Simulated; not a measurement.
## Where V_Mg puts its levels in the gap of Li6MgBr8 (Fm-3m)

Charge states of V_Mg in Li6MgBr8 (Fm-3m), set against the band edges. Model: a cell of 60 host atoms with 1 Mg taken out.

Program: an electronic-structure code. Level of theory: place-levels on PBEsol runs: charge-transition levels and formation energies with image-charge correction and potential alignment at the atomic sites. Results are calculated unless marked as measured.

This is a report of a sequence of runs, with most program output left out.

## Step 1: The structure

The cell holds 59 atoms: 24 Li, 3 Mg and 32 Br. Cell: a = 10.847 Å, b = 10.847 Å, c = 10.847 Å, α = 90.0°, β = 90.0°, γ = 90.0°. It derives from Li6MgBr8 (space group Fm-3m). Nearest the centre at fractional (0.500, 0.000, 0.500): Br54 at 2.66 Å, Br46 at 2.66 Å, Br40 at 2.66 Å, Br38 at 2.66 Å, Br50 at 2.66 Å, Br59 at 2.66 Å, Li3 at 3.84 Å, Li7 at 3.84 Å.

Known beforehand: the electronic dielectric constant, 3.52, and the static one, 11.03, from a response run on this crystal (DFPT, PBEsol) at that run's own cell.

The cell's shortest repeat is 10.8 Å.

## Step 2: What was run first

Levels follow from differences of total energies between charge states, each relaxed by itself.

Random displacements of about 0.05 Å break the site symmetry at the start, so that the relaxation can reach a distorted minimum if there is one. Forces are taken at one point at (¼, ¼, ¼). The cell holds 2 electrons more than the neutral one, with a uniform background that keeps it neutral on the whole.

The sampling was tested on the host first: at the k-points planned (1x1x1 shifted 0.25 0.25 0.25) its energy lies 0.000 eV an atom from the dense-mesh value, under the bound of 0.02 eV set for this test; that bounds the host's error, not the defect's.

One of the inputs; charge, spin and start change from state to state.

qm2.relax/input.yaml reads:

```yaml
crystal:
  lattice:
    - [10.84714592, 0.0, 0.0]
    - [0.0, 10.84714592, 0.0]
    - [0.0, 0.0, 10.84714592]
  atoms:
    - { symbol: Li, position: [0.25, 0.0, 0.25] }
    - { symbol: Li, position: [0.25, 0.5, 0.75] }
    - { symbol: Li, position: [0.75, 0.0, 0.75] }
    - { symbol: Li, position: [0.75, 0.5, 0.25] }
[... 3 atom lines left out ...]
    - { symbol: Li, position: [0.5, 0.75, 0.25] }
    - { symbol: Li, position: [0.0, 0.25, 0.75] }
[... 2 atom lines left out ...]
    - { symbol: Li, position: [0.5, 0.75, 0.75] }
    - { symbol: Li, position: [0.25, 0.0, 0.75] }
    - { symbol: Li, position: [0.25, 0.5, 0.25] }
[... 1 atom line left out ...]
    - { symbol: Li, position: [0.75, 0.5, 0.75] }
[... 2 atom lines left out ...]
    - { symbol: Li, position: [0.75, 0.25, 0.5] }
    - { symbol: Li, position: [0.75, 0.75, 0.0] }
[... 1 atom line left out ...]
    - { symbol: Li, position: [0.25, 0.75, 0.0] }
[... 2 atom lines left out ...]
    - { symbol: Mg, position: [0.0, 0.0, 0.0] }
[... 7 atom lines left out ...]
    - { symbol: Br, position: [0.25, 0.25, 0.75] }
[... 2 atom lines left out ...]
    - { symbol: Br, position: [0.75, 0.75, 0.75] }
[... 2 atom lines left out ...]
    - { symbol: Br, position: [0.5, 0.24494824, 0.5] }
[... 1 atom line left out ...]
    - { symbol: Br, position: [0.25505176, 0.0, 0.5] }
[... 5 atom lines left out ...]
    - { symbol: Br, position: [0.74494824, 0.0, 0.5] }
[... 3 atom lines left out ...]
    - { symbol: Br, position: [0.5, 0.0, 0.25505176] }
[... 3 atom lines left out ...]
    - { symbol: Br, position: [0.5, 0.0, 0.74494824] }
[... 4 atom lines left out ...]
    - { symbol: Br, position: [0.5, 0.75505176, 0.5] }
  supercell: [1, 1, 1]
  defects: [{ vacancy: 26 }]
total_charge: -2
basis:
  ecutwfc: 420
  xc_grid: 2
hamiltonian:
  xc: pbesol
kpoints:
  mp_grid: { grid: [1, 1, 1], shift: [0.25, 0.25, 0.25] }
scf:
  occupations: { method: fixed }
  max_iter: 60
output:
  forces: true
  charged_corrections: { epsilon: 3.52, static_epsilon: 11.03 }
relax:
  f_tol: 0.02
  max_steps: 80
  random_displacement: { amplitude: 0.05, seed: 5201 }
checkpoint:
  write: "../qm2.relax.run"
  compress: false
  write_wavefunctions: true
  write_every: 100000
```

Command:

```sh
dft run input.yaml --threads 4 --pin off --max-ram 7536MiB --backend cpu --events-out ev --progress --plain --runs-dir out
```

The relaxed structure is kept and the sampling changed to a 2×2×2 shifted mesh.

The run of this state that the levels use, under PBEsol:

qm2.point/input.yaml reads:

```yaml
crystal:
  checkpoint: "../qm2.relax.run"
  host: checkpoint
total_charge: -2
basis:
  ecutwfc: 420
  xc_grid: 2
hamiltonian:
  xc: pbesol
kpoints:
  mp_grid: { grid: [2, 2, 2], shift: [0.5, 0.5, 0.5] }
scf:
  occupations: { method: fermi_dirac, width: 0.01 }
  max_iter: 60
output:
  forces: true
  eigenvalues: true
  charged_corrections:
    epsilon: 3.52
    static_epsilon: 11.03
    defect_position: [0.5, 0.0, 0.5]
  eigenstates: { localisation: true }
  populations: true
checkpoint:
  read: "../qm2.relax.run"
  write: "../qm2.point.run"
  compress: false
  write_wavefunctions: false
  write_every: 100000
```

Relaxations under PBEsol at one point at (¼, ¼, ¼); times on 4 threads of Intel Xeon 6975P-C (Granite Rapids), shared host:

```tsv
charge	moment (μB)	occupations	outcome	steps	largest displacement against the far atoms (Å)	time
−2	0	fixed	converged	4	0.21	25 s
−1	1	fixed	not converged	-	-	43 s
−1	1	fermi-dirac	converged	4	0.14	66 s
0	0	fixed	not converged	-	-	17 s
0	0	fermi-dirac	converged	4	0.13	31 s
0	2	fixed	converged	4	0.10	67 s
+1	1	fixed	converged	8	0.39	2 min
+1	3	fixed	not converged	1	-	59 s
+1	3	fermi-dirac	converged	4	0.09	74 s
```

Single points under PBEsol at a 2×2×2 shifted mesh; times on 4 threads of Intel Xeon 6975P-C (Granite Rapids), shared host:

```tsv
charge	moment (μB)	occupations	outcome	time
−2	0	fermi-dirac	converged	38 s
−1	1	fermi-dirac	converged	98 s
0	0	fermi-dirac	converged	57 s
0	2	fermi-dirac	converged	2.4 min
+1	1	fermi-dirac	converged	1.9 min
+1	3	fermi-dirac	converged	2 min
```

Distances (Å) from the ideal centre to the nearest atoms after relaxation with PBEsol:

```tsv
charge	moment (μB)	1.	2.	3.	4.	5.	6.
−2	0	Br 2.80	Br 2.80	Br 2.80	Br 2.80	Br 2.81	Br 2.81
−1	1	Br 2.72	Br 2.74	Br 2.74	Br 2.74	Br 2.74	Br 2.74
0	0	Br 2.71	Br 2.71	Br 2.71	Br 2.72	Br 2.72	Br 2.73
0	2	Br 2.68	Br 2.69	Br 2.69	Br 2.70	Br 2.70	Br 2.70
+1	1	Br 2.36	Br 2.36	Br 2.36	Br 2.37	Br 2.89	Br 2.89
+1	3	Br 2.62	Br 2.62	Br 2.64	Br 2.64	Br 2.64	Br 2.65
```

## Step 3: Levels against the band edges, PBEsol

A charged cell interacts with its images and the background, and its potential has another zero than the host's. place-levels removes the first by a point-charge model, screened by the static dielectric constant since the ions have relaxed around the charge, and the second by comparing potentials at atoms far from the defect.

The host is a run of the defect-free crystal in the same cutoffs, grids and k-points, so that basis and sampling errors cancel in part in the differences. Its band edges come from a run of the primitive cell that searches the zone for them. Chemical potentials are energies per atom of Mg (hcp), run with the same functional and cutoff.

levels.point.yaml reads:

```yaml
host:
  run: host.point.run
  levels_from: { run: edges.point.run }
states: [qm2.point.run, qm1_M1.point.run, q0.point.run, q0_M2.point.run, qp1_M1.point.run, qp1_M3.point.run]
geometry_from:
  qm2.point.run: qm2.relax.run
  qm1_M1.point.run: qm1_M1.relax_smeared.run
  q0.point.run: q0.relax_smeared.run
  q0_M2.point.run: q0_M2.relax.run
  qp1_M1.point.run: qp1_M1.relax.run
  qp1_M3.point.run: qp1_M3.relax_smeared.run
  host.point.run: host.relax.run
chemical_potentials:
  Mg:
    energy: -1912.053531
    dataset: "<sha256 of the dataset>"
epsilon: 3.52
static_epsilon: 11.03
vertical:
  - { from: qm2.point.run, to: qm2.point_neutral.run }
  - { from: qm1_M1.point.run, to: qm1_M1.point_neutral.run }
  - { from: qp1_M1.point.run, to: qp1_M1.point_neutral.run }
  - { from: qp1_M3.point.run, to: qp1_M3.point_neutral.run }
```

Command:

```sh
dft place-levels levels.point.yaml -- --threads 4 --pin off --max-ram 7536MiB
```

The job ended after 0.71 s (4 threads of Intel Xeon 6975P-C (Granite Rapids), shared host).

Under PBEsol the gap is 4.68 eV, (+1/0) 0.01, (0/−1) 0.38, (−1/−2) 0.83 eV.

Levels between the charges placed, in eV above the valence top:

```tsv
	gap (eV)	(+1/0)	(0/−1)	(−1/−2)
PBEsol	4.68	0.01	0.38	0.83
```

Corrections by state:

```tsv
charge	moment (μB)	image terms and alignment (eV)	band filling (eV)	ε used	over the lowest of its charge, as the program ranks them, band filling apart (eV)
+1	3.0	-0.099	-	11.03	0.000
0	2.0	0.000	-	-	0.000
−1	1.0	0.370	-	11.03	0.000
−2	0.0	1.042	-	11.03	0.000
+1	1.0	-0.057	-	11.03	0.044
0	0.0	0.000	-	-	0.095
```

The charged structures listed were also run neutral, and place-levels reads from each pair, by the potential or the spins, how wide the charge is by which they differ; that can be the carrier of either run.

```tsv
charge	rms radius (Å)	spread where it is widest against the cell (Å)	wide from (Å)	reading
+1	4.5	2.61	1.88	wide
−1	3.7	2.14	1.88	wide
−2	4.7	2.73	1.88	wide
```

The neutral runs of these pairs need not share the spin of the lowest neutral state, and very wide values only mean spread over the cell.

From the program's caveats on the states, each cut to its opening words:

- charge +1 (3 μB): it parts from the run at its places by a charge that spreads by about 2.6 Å along one vector (1.9 Å or more is wide), by its potential at epsilon 3.52, taken [...]
- charge +1 (3 μB): its displacements don't fall off away from the defect: farther atoms stand 0.021 Å off the host's places
- charge −1 (1 μB): it parts from the run at its places by a charge that spreads by about 2.1 Å along one vector (1.9 Å or more is wide), by the spins about the atoms, where the [...]
- charge −2: it parts from the run at its places by a charge that spreads by about 2.7 Å along one vector (1.9 Å or more is wide), by its potential at epsilon 3.52, taken [...]
- charge +1 (1 μB): it parts from the run at its places by a charge that spreads by about 3.1 Å along one vector (1.9 Å or more is wide), by its potential at epsilon 3.52, taken [...]
- charge +1 (1 μB): its displacements don't fall off away from the defect: farther atoms stand 0.041 Å off the host's places

Chemical potentials of the elements' reference phases, run alike. Formation energies (elemental references), with the Fermi level at the valence top and at the conduction bottom (gap 4.68 eV):

```tsv
charge	at valence top (eV)	at conduction bottom (eV)	correction included (eV)
+1	6.69	11.37	-0.10
0	6.70	6.70	0.00
−1	7.08	2.40	0.37
−2	7.91	-1.44	1.04
```

Fermi level (eV), lowest formation energy (eV) and a bar from the least value:
```
     0.00       6.69 ##############################
     0.42       6.66 ##############################
     0.85       6.21 ############################
     1.27       5.36 #########################
     1.70       4.51 ######################
     2.12       3.66 ###################
     2.55       2.81 ################
     2.98       1.96 #############
     3.40       1.11 #########
     3.83       0.26 ######
     4.25      -0.59 ###
     4.68      -1.44
```

## Step 4: Levels against the band edges, r2SCAN

r2SCAN on the same structure is run to see how far the result rests on the functional, though not on the errors that semilocal functionals share; the sampling changes too, to one point at (¼, ¼, ¼), so differences hold both changes.

qm2.r2scan/input.yaml reads:

```yaml
crystal:
  checkpoint: "../qm2.relax.run"
  host: checkpoint
total_charge: -2
basis:
  ecutwfc: 500
  xc_grid: 2
hamiltonian:
  xc: r2scan
kpoints:
  mp_grid: { grid: [1, 1, 1], shift: [0.25, 0.25, 0.25] }
scf:
  occupations: { method: fermi_dirac, width: 0.01 }
  max_iter: 60
output:
  forces: true
  eigenvalues: true
  charged_corrections:
    epsilon: 3.52
    static_epsilon: 11.03
    defect_position: [0.5, 0.0, 0.5]
checkpoint:
  write: "../qm2.r2scan.run"
  compress: false
  write_wavefunctions: false
  write_every: 100000
```

Run time: 16 s. Hardware: 4 threads; peak memory 2.4 GiB.

levels.r2scan.yaml reads:

```yaml
host:
  run: host.r2scan.run
  levels_from: { run: edges.r2scan.run }
states: [qm2.r2scan.run, qm1_M1.r2scan.run, q0.r2scan.run, q0_M2.r2scan.run, qp1_M1.r2scan.run, qp1_M3.r2scan.run]
geometry_from:
  qm2.r2scan.run: qm2.relax.run
  qm1_M1.r2scan.run: qm1_M1.relax_smeared.run
  q0.r2scan.run: q0.relax_smeared.run
  q0_M2.r2scan.run: q0_M2.relax.run
  qp1_M1.r2scan.run: qp1_M1.relax.run
  qp1_M3.r2scan.run: qp1_M3.relax_smeared.run
  host.r2scan.run: host.relax.run
chemical_potentials:
  Mg:
    energy: -1926.408907
    dataset: "<sha256 of the dataset>"
```

Command:

```sh
dft place-levels levels.r2scan.yaml -- --threads 4 --pin off --max-ram 7536MiB
```

Wall time 0.35 s (4 threads).

Under r2SCAN the gap is 5.65 eV, (+1/0) 0.04, (0/−1) 0.45, (−1/−2) 0.90 eV; the stage before (PBEsol, at other k-points) gave a gap of 4.68 eV and levels within 0.07 eV of these.

## Step 5: What a wrong or other choice does

In this try the input is made faulty on purpose, to show what that does.

Another version of the file is tried.

levels.try0.yaml is levels.point.yaml with these lines changed:

```diff
-states: [qm2.point.run, qm1_M1.point.run, q0.point.run, q0_M2.point.run, qp1_M1.point.run, qp1_M3.point.run]
+states: [qm2.relax.run, qm1_M1.point.run, q0.point.run, q0_M2.point.run, qp1_M1.point.run, qp1_M3.point.run]
-  qm2.point.run: qm2.relax.run
```

Command:

```sh
dft place-levels levels.try0.yaml -- --threads 4 --pin off --max-ram 7536MiB
```

The job ended after 0.51 s (4 threads of Intel Xeon 6975P-C (Granite Rapids), shared host).

The change: a state from another k-mesh.

The command refused this file.

## Step 6: Another choice

levels.try1.yaml is levels.point.yaml with these lines changed:

```diff
-  Mg:
-    energy: -1912.053531
-    dataset: "<sha256 of the dataset>"
+  Mg: -1912.053531
```

Command:

```sh
dft place-levels levels.try1.yaml -- --threads 4 --pin off --max-ram 7536MiB
```

Elapsed: 0.01 s, on 4 threads of Intel Xeon 6975P-C (Granite Rapids), shared host.

The change: chemical potentials as bare numbers.

No levels were formed: the file was rejected.

## Step 7: Side by side

Levels between neighbouring charges, in eV above each run's own valence top:

```tsv
	gap (eV)	(+1/0)	(0/−1)	(−1/−2)	CPU time a state at this stage (restarts are quicker than cold starts)
PBEsol, 2×2×2 shifted mesh	4.68	0.01	0.38	0.83	5.8 min
r2SCAN on PBEsol structures, (¼, ¼, ¼)	5.65	0.04	0.45	0.90	3.5 min
```

## Step 8: What came out

```yaml
gap_of_the_host: 4.68 eV (PBEsol)
level_plus_1_over_0: 0.01 eV above the valence top
level_0_minus_1: 0.38 eV above the valence top
level_minus_1_minus_2: 0.83 eV above the valence top
lowest_of_the_charges_placed_just_above_the_valence_top_0p02_ev: 0
lowest_of_the_charges_placed_just_below_the_conduction_bottom_0p02_ev: −2
lowest_formation_energy_at_mid_gap_of_the_charges_run_elemental_references: 3.23 eV
```

Of the charges placed (−2, −1, 0 and +1), the lowest changes at 0.38 eV (0/−1) and 0.83 eV (−1/−2) above the valence top, in a gap of 4.68 eV. (+1/0) lies 0.01 eV from a band edge, less than the doubt on such levels. Charges below −2 were not placed, so these runs say nothing of levels that involve them. States placed: +1 at 3 μB and 1 μB; 0 at 2 μB and 0 μB; −1 at 1 μB; −2 at 0 μB. Other spin states or structures, where not listed, weren't placed. Limits: PBEsol makes the gap too small and tends to spread out bound carriers.

[Logs are printed without paths, hosts, clocks, repeated set-up lines and the standing remarks that a program may print on its own settings, such as how far it seeks lower states.]

[Hosts, paths, dates, database ids (printed as entryN), source tags and the programs' standing remarks are cut or masked in the printed files.]

[Where a table of states has a column of steps, it counts the stored structures, which are thinned; the runs took as many ionic steps or more.]

[A defect's name tells the site on which it was built; relaxed atoms can leave that site.]

[For some hosts the program warned that the k-mesh of the response run may be too coarse for force constants and the static dielectric constant; such warnings are not shown here.]
